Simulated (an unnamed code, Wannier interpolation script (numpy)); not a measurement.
# Sn: Hall response under strain, part 2 of 2

How sensitive is the Hall response of Sn to the lattice?

unnamed code; LDA, plane waves, spinors with spin–orbit coupling; Wannier interpolation.

So far. Step 6 (The Wannier set): The run wrote the overlaps, projections and energies for the next step. Step 8 (The state with spin–orbit coupling, the unnamed code): The run, held to time reversal, converged; its Fermi energy lies at 7.16 eV on this program's zero.

The database entry behind the starting cell differs from later determinations by our own check (about 0.3 % short, nanocrystals), so it need not match the best structure at ambient conditions.

**9. Overlaps and projections**

Level of this step: LDA plane-wave DFT on spinors with spin-orbit coupling, PAW potentials; Wannier functions (unnamed code).

The Wannier step is made anew for this run.

Trial orbitals: Sn 5s and Sn 5p (16 spinor functions). The windows are counted from the Fermi energy of the run before: outer to 12.6 eV above it, frozen to 2.0 eV.

Contents of input.yaml:

```yaml
crystal:
  lattice:
    - [0.0, 3.26535818, 3.26535818]
    - [3.26535818, 0.0, 3.26535818]
    - [3.26535818, 3.26535818, 0.0]
  atoms:
    - { symbol: Sn, position: [0.0, 0.0, 0.0] }
    - { symbol: Sn, position: [0.25, 0.25, 0.25] }
kpoints:
  mp_grid: { grid: [6, 6, 6] }
scf:
  occupations: { method: fermi_dirac, width: 0.05 }
  n_extra_bands: 10
  max_iter: 120
hamiltonian:
  xc: lda
magnetization:
  noncollinear: true
  spin_orbit: true
checkpoint:
  read: ck
output:
  wannier:
    kmesh: [4, 4, 4]
    projections: [{ species: Sn, l: s, shell: 5 }, { species: Sn, l: p, shell: 5 }]
    seedname: w
    disentanglement: { window: [-3.42, 19.74], frozen_window: [-3.42, 9.21] }
```

The run is started by

```sh
$ dft run input.yaml --threads 2 --pin off --max-ram 5120MiB --backend cpu --events-out ev --progress --plain --runs-dir out
```

Numbers of over 12 decimals in the logs are rounded to 6 here.

What it wrote:

```text
[...]
Crystal: 2 atoms, lattice volume = 69.634 Å³
Basis set: ecut = 420 eV, 1363 PW (Γ)
Bands: 38, of which v1, the nominal top of the filled ones, is band 28 counted from 1 (27 counted from 0)
Symmetry: 48 space group operations + 48 with time reversal
[...]
k-points: 16 of 216
Projection manifold: j_resolved (fully-relativistic pseudo-atomic orbitals)
[...]
k-point 0: bands = [... 24 lower, 6.8767, 6.8767, 7.5749, 7.5749, 7.5749, 7.5749, 9.0714, 9.0714, ... 6 higher]
  k-point 1: bands = [... 24 lower, 6.6702, 6.6702, 7.1333, 7.1333, 7.6616, 7.6616, 9.7966, 9.7966, ... 6 higher]
  k-point 2: bands = [... 24 lower, 6.1407, 6.1407, 6.5870, 6.5870, 7.2706, 7.2706, 10.3052, 10.3052, ... 6 higher]
  k-point 15: bands = [... 24 lower, 4.3185, 4.3185, 4.4859, 4.4859, 9.3896, 9.3896, 9.5613, 9.5613, ... 6 higher]
[key lines of the parts left out:]
SCF converged after 3 iterations
Magnetization: |M| = 0.0000 μB,  M = (+0.0000, +0.0000, +0.0000) μB
Free energy (F): -11763.120906 eV
Fermi energy:    7.161490 eV
```

The job ended after 19 s (2 threads of Arm Neoverse V2, shared host; peak memory 0.55 GiB; 35 s of CPU time).

The run warns that some states missed the solver's threshold; the test on the path below shows whether that reached the model.

The run wrote the overlaps, projections and energies for the next step.

**10. Sums over the zone**

The script again builds its own model from the overlaps and sums it.

Contents of berry.in:

```
seed = w
model = projections
fermi_energy = 7.16148
temperature = 300
threads = 2
electrons = 8
meshes = 28 28 28  56 56 56  84 84 84
reduce_mesh = true
outer_window = -3.42 17.87
frozen_window = -3.42 9.46
subspace_iterations = 15
spread_steps = 150
start = atomic
broadening = 0.1
bands_file = bands.tsv
path = 0 0 0  0.5 0 0.5  0.625 0.25 0.625  0.375 0.375 0.75  0 0 0  0.5 0.5 0.5
check_window = 1.5
```

The run is started by

```sh
$ python berry.py berry.in
```

What it wrote:

```text
Wannier interpolation of Berry-phase quantities

 bands 50, functions 16, k-points 64 (4 4 4), neighbours 8
 states in the outer window: 24 to 28; frozen: 8 to 12
 subspace: Omega_I = 28.7773 A^2 after 15 iterations; least singular value of the projections 3.56e-01; spread descent 13 steps; share on the trial orbitals 0.9849
 total spread 42.8495 A^2
   n      centre (A)                     spread (A^2)
   1    0.0000    0.0000    0.0000     1.7631
   2    0.0000    0.0000    0.0000     1.7631
   3    1.6327    1.6327    1.6327     1.7631
   4    1.6327    1.6327    1.6327     1.7631
   5    0.0000    0.0000    0.0000     2.9831
   6    0.0000    0.0000    0.0000     2.9831
[...]
sums are averaged over 96 operations of the point group (48 with time reversal)
 Fermi level of the model for 8 electrons at 300 K: 7.3238 eV (+162 meV from the typed one)

 bands on the path within 1.5 eV of the Fermi level: miss against the run's own, r.m.s. 59.3 meV, largest 237 meV (588 levels)
 model ready after 2 s

 anomalous Hall conductivity at the Fermi level (S/cm)
   mesh            T = 0: yz          zx          xy    |  T: yz          zx          xy       seconds   points summed
   28   28   28          0.0         0.0         0.0  |         0.0         0.0         0.0       4.2     21952
   56   56   56          0.0         0.0         0.0  |         0.0         0.0         0.0       1.4      6656
   84   84   84          0.0         0.0         0.0  |         0.0         0.0         0.0       3.5     18304
 mesh 28 28 28: spin Hall z:xy x:yz y:zx     121.0     121.0     121.0; orbital   -1172.4   -1172.4   -1172.4; Nernst   0.000   0.000   0.000
 mesh 56 56 56: spin Hall z:xy x:yz y:zx     120.1     120.1     120.1; orbital   -1174.6   -1174.6   -1174.6; Nernst   0.000   0.000   0.000
 mesh 84 84 84: spin Hall z:xy x:yz y:zx     120.3     120.3     120.3; orbital   -1174.0   -1174.0   -1174.0; Nernst   0.000   0.000   0.000
 largest part removed by the averaging on the shifted mesh 28 28 28 (noise of model and mesh): ahc 0, shc 1, ohc 5

 at the Fermi level, T = 300 K: states below 8.000, density of states 0.135 /eV a cell
[...]
plasma energies xx yy zz (eV):    1.654    1.654    1.654
[...]
spin Hall conductivity ((hbar/e) S/cm); rows current, columns field
   x         0.0        0.0        0.0
             0.0        0.0      120.3
             0.0     -120.3        0.0
   y         0.0        0.0     -120.3
             0.0        0.0        0.0
           120.3        0.0        0.0
   z         0.0      120.3        0.0
          -120.3        0.0        0.0
             0.0        0.0        0.0
 orbital (atom-centred) Hall conductivity ((hbar/e) S/cm); rows current, columns field
   x         0.0        0.0        0.0
             0.0        0.0    -1174.0
             0.0     1174.0        0.0
   y         0.0        0.0     1174.0
             0.0        0.0        0.0
         -1174.0        0.0        0.0
   z         0.0    -1174.0        0.0
          1174.0        0.0        0.0
             0.0        0.0        0.0
[...]
done after 11 s
```

Wall time 11 s (2 threads); peak memory 0.15 GiB.

The model misses the run's bands near the Fermi energy by more than 50 meV r.m.s. or 400 meV, so its sums are not taken as properties.

Numbers from this step:

| Property | Result |
| --- | --- |
| least singular value of the projections | 0.3563 |
| miss along the path near the Fermi energy, r.m.s. | 0.05927 eV |
| miss along the path near the Fermi energy, largest | 0.2370 eV |

**11. Outcome**

| Property | Result |
| --- | --- |
| comparison | none obtained |

What this shows: Fewer than two runs gave values that stand (unstrained: the model missed its limits, volume strain -0.060: the model missed its limits and volume strain +0.030: the model missed its limits), so the series gives no comparison.

[Logs and program files are shortened in this print: banners, set-up blocks, solver, clock and traceback lines can be left out without a mark of their own.]

[Logs are printed without paths, hosts, clocks, repeated set-up lines and the standing remarks that a program may print on its own settings, such as how far it seeks lower states.]

[Hosts, paths, dates, database ids (printed as entryN), source tags and the programs' standing remarks are cut or masked in the printed files.]

[Where a cell is said to come from a database of computed structures, the database is the Materials Project.]

[Lattice constants of own cells that a recipe calls measured were typed without a cited source.]
